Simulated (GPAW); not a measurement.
# Angle-resolved view of the (001) face of hcp Mg (6-atom slab), part 2 of 2

Aim: the bands that angle-resolved photoemission would see on the (001) face of hcp Mg (6-atom slab), and the vacuum level.

What experiments report for this system:
- Work function, clean Mg(0001) work function: 3.84 eV (clean Mg surface, quoted literature value; literature value quoted for comparison; surface orientation of the measured sample not stated explicitly). Quoted in “O adsorption and incipient oxidation of the Mg(0001) surface”, 2003, arxiv:cond-mat/0307038.
- Relaxation, expansion of first interlayer distance relative to bulk spacing: 1.7 % (clean Mg(0001), quoted literature value; literature value quoted for comparison; temperature not stated). Quoted in “O adsorption and incipient oxidation of the Mg(0001) surface”, 2003, arxiv:cond-mat/0307038.

GPAW 26.7.0; DFT, PBEsol, PAW datasets of GPAW, plane waves, scalar-relativistic.

So far: The starting structure; Layer-resolved bands, DOS and potential.

### Step 2. Layer-resolved bands, DOS and potential (continued)

Peaks of A(k,E) at the labelled points: for each region the eleven nearest the zero at most, each over 6 % of that point's highest, and the highest may be left out; weight and spread sum the levels within three half widths or 0.3 eV, so near peaks share levels. Peaks of the spectral function, the first 40 of 61 rows:

| point | weight on | E (eV) | A (1/eV) | weight near the peak | rms spread of levels (eV) |
| --- | --- | --- | --- | --- | --- |
| K | total | -0.48 | 10.35 | 3 | 0.007 |
| K | total | -0.14 | 10.59 | 3 | 0.007 |
| K | total | 0.42 | 8.969 | 3 | 0.038 |
| K | total | 1.26 | 3.565 | 1 | 0 |
| K | total | 1.9 | 6.645 | 2 | 0 |
| K | top | -0.46 | 0.529 | 0.126 | 0.007 |
| K | top | -0.14 | 1.257 | 0.359 | 0.007 |
| K | top | 0.42 | 2.489 | 0.848 | 0.036 |
| K | top | 1.26 | 0.868 | 0.249 | 0 |
| K | top | 1.9 | 1.194 | 0.356 | 0 |
| K | middle | -0.48 | 3.037 | 0.939 | 0.007 |
| K | middle | -0.14 | 0.918 | 0.193 | 0.005 |
| K | middle | 0.44 | 1.642 | 0.574 | 0.04 |
| K | middle | 1.26 | 0.363 | 0.093 | 0 |
| K | middle | 1.9 | 0.979 | 0.293 | 0 |
| Γ | total | -6.74 | 3.413 | 1 | 0 |
| Γ | total | -6.34 | 3.465 | 1 | 0 |
| Γ | total | -5.68 | 3.332 | 1 | 0 |
| Γ | total | -4.82 | 3.27 | 1 | 0 |
| Γ | total | -3.68 | 3.221 | 1 | 0 |
| Γ | total | -2.32 | 3.235 | 1 | 0 |
| Γ | total | -1.12 | 3.217 | 1 | 0 |
| Γ | total | 0.58 | 3.205 | 1 | 0 |
| Γ | total | 2.06 | 3.232 | 1 | 0 |
| Γ | top | -6.74 | 0.184 | 0.046 | 0 |
| Γ | top | -6.34 | 0.493 | 0.145 | 0 |
| Γ | top | -5.68 | 0.756 | 0.23 | 0 |
| Γ | top | -4.82 | 0.781 | 0.24 | 0 |
| Γ | top | -3.68 | 0.652 | 0.202 | 0 |
| Γ | top | -2.32 | 0.701 | 0.217 | 0 |
| Γ | top | -1.12 | 0.751 | 0.234 | 0 |
| Γ | top | 0.58 | 0.784 | 0.245 | 0 |
| Γ | top | 2.06 | 0.907 | 0.282 | 0 |
| Γ | middle | -6.74 | 1.015 | 0.315 | 0 |
| Γ | middle | -6.36 | 0.168 | 0.027 | 0 |
| Γ | middle | -5.68 | 0.859 | 0.265 | 0 |
| Γ | middle | -4.82 | 0.283 | 0.083 | 0 |
| Γ | middle | -3.68 | 0.676 | 0.212 | 0 |
| Γ | middle | -2.32 | 0.403 | 0.124 | 0 |
| Γ | middle | -1.12 | 0.394 | 0.122 | 0 |

The planar mean, electrostatic potential oscillates, so the rows of the table below give means over windows of 2.59 Å about each position, cut where the curve ends. Its maxima inside the range that stand out by 2 % of the span (Å: eV): 9.3: 1.01, 11.9: 0.923, 14.5: 1.07, 17.1: 0.923, 19.7: 1.01. Its minima: 8.1: -9.89, 10.7: -9.85, 13.2: -9.84, 15.9: -9.84, 18.3: -9.85, 20.9: -9.89.

From the Fermi level. Planar mean, electrostatic potential against z; means over each step:

```
z (Å)  planar mean, electrostatic potential (eV)
 1.29                                       3.77
 3.88                                       3.76
 6.47                                       1.24
 9.06                                      -3.41
11.65                                      -3.55
14.24                                      -3.38
16.84                                      -3.57
19.42                                      -3.40
22.02                                      -1.39
24.60                                       3.73
27.20                                       3.77
```

DOS against E, zero at the Fermi level; read off at these points:

E (eV), DOS (states/eV/cell) and a bar:
```
    -8.00       0.00 
    -7.70       0.00 
    -7.40       0.00 
    -7.10       0.00 
    -6.90       0.02 
    -6.60       0.35 ##
    -6.30       0.76 #####
    -6.00       0.52 ####
    -5.70       0.89 ######
    -5.40       1.11 ########
    -5.20       1.21 #########
    -4.90       0.91 ######
    -4.60       1.81 #############
    -4.30       1.22 #########
    -4.00       1.95 ##############
    -3.70       1.34 #########
    -3.50       1.59 ###########
    -3.20       2.36 #################
    -2.90       1.79 #############
    -2.60       1.95 ##############
    -2.30       1.92 #############
    -2.00       3.08 ######################
    -1.80       1.83 #############
    -1.50       2.49 #################
    -1.20       3.11 ######################
    -0.90       2.79 ####################
    -0.60       2.46 #################
    -0.30       2.63 ##################
    -0.10       3.50 #########################
     0.00       3.63 #########################
     0.20       2.16 ###############
     0.50       2.38 #################
     0.80       2.90 ####################
     1.10       3.99 ############################
     1.40       3.46 ########################
     1.50       3.48 ########################
     1.60       2.94 #####################
     1.90       4.28 ##############################
     2.20       1.89 #############
     2.50       3.65 ##########################
```

Electrostatic potential energy averaged over the atom's compensation charge by atom:

```
atom  electrostatic potential energy averaged over the atom's compensation charge (eV)
 Mg1                                                                             -56.3
 Mg2                                                                             -56.0
 Mg3                                                                             -56.0
 Mg4                                                                             -56.0
 Mg5                                                                             -56.0
 Mg6                                                                             -56.3
```

States with weight above 0.08 nearest the zero at K of the zone, within the window kept, -6.7 to 2.3 eV (levels that the program groups as degenerate share a row):

```
E (eV)  weight, total  weight, top  weight, middle
 -0.48           1.00         0.05            0.31
 -0.47           2.00         0.08            0.63
 -0.14           2.00         0.21            0.16
 -0.12           1.00         0.15            0.03
  0.40           2.00         0.61            0.32
  0.48           1.00         0.24            0.26
  1.27           1.00         0.25            0.09
  1.89           2.00         0.36            0.29
```

States with weight above 0.08 nearest the zero at Γ of the zone, within the window kept, -6.7 to 2.3 eV (levels that the program groups as degenerate share a row):

| E (eV) | weight, total | weight, top | weight, middle |
| --- | --- | --- | --- |
| -6.74 | 1.00 | 0.05 | 0.32 |
| -6.34 | 1.00 | 0.14 | 0.03 |
| -5.67 | 1.00 | 0.23 | 0.27 |
| -4.81 | 1.00 | 0.24 | 0.08 |
| -3.67 | 1.00 | 0.20 | 0.21 |
| -2.32 | 1.00 | 0.22 | 0.12 |
| -1.13 | 1.00 | 0.23 | 0.12 |
| 0.59 | 1.00 | 0.24 | 0.18 |
| 2.05 | 1.00 | 0.28 | 0.08 |

States with weight above 0.08 nearest the zero at M of the zone, within the window kept, -6.7 to 2.3 eV (levels that the program groups as degenerate share a row):

| E (eV) | weight, total | weight, top | weight, middle |
| --- | --- | --- | --- |
| -1.99 | 1.00 | 0.04 | 0.31 |
| -1.99 | 1.00 | 0.04 | 0.32 |
| -1.64 | 1.00 | 0.14 | 0.04 |
| -1.61 | 1.00 | 0.13 | 0.04 |
| -1.05 | 1.00 | 0.26 | 0.23 |
| -1.00 | 1.00 | 0.25 | 0.23 |
| -0.04 | 1.00 | 0.22 | 0.12 |
| 0.04 | 1.00 | 0.21 | 0.10 |
| 0.99 | 1.00 | 0.20 | 0.21 |
| 1.11 | 1.00 | 0.19 | 0.23 |

The largest force component on a free atom is 0.014 eV/Å, so the atoms are at rest for these settings too.

### Step 3. What came out

- work function: 3.77 eV

In words: The Fermi level of the (001) face of hcp Mg (6-atom slab) lies 3.77 eV below the vacuum. No level with weight over 0.3 between −3.0 and 2.3 eV at the labelled points has over 36 % of its weight in the top region and under 6 % in the middle, the test used here for a surface state; levels near these limits can still be surface states of a thicker slab. Against experiment, the work function is 3.77 eV here and 3.84 eV measured (quoted in “O adsorption and incipient oxidation of the Mg(0001) surface”, 2003, arxiv:cond-mat/0307038), 0.07 eV lower in the calculation. Small or evenly spaced maxima in the DOS and spectra can be ripples of the k-mesh or the slab's few quantum-well levels. The slab's own atoms span 12.9 Å, so bulk bands appear as a few quantum-well levels, and states of the two faces can mix.

Measured cost: 2.8 min on 4 MPI ranks of Arm Neoverse V1, shared host (GPAW, SCF and bands, PBEsol, Mg, 6 atoms, k-mesh 12×12×1, cutoff 420 eV).

[Logs are printed without paths, hosts, clocks, repeated set-up lines and the standing remarks that a program may print on its own settings, such as how far it seeks lower states.]

[Hosts, paths, dates, database ids (printed as entryN), source tags and the programs' standing remarks are cut or masked in the printed files.]

[Maps of the electrostatic potential energy from the unnamed code leave out the sawtooth potential of an applied field or a dipole correction, so their vacuum need not be flat; work functions include it.]
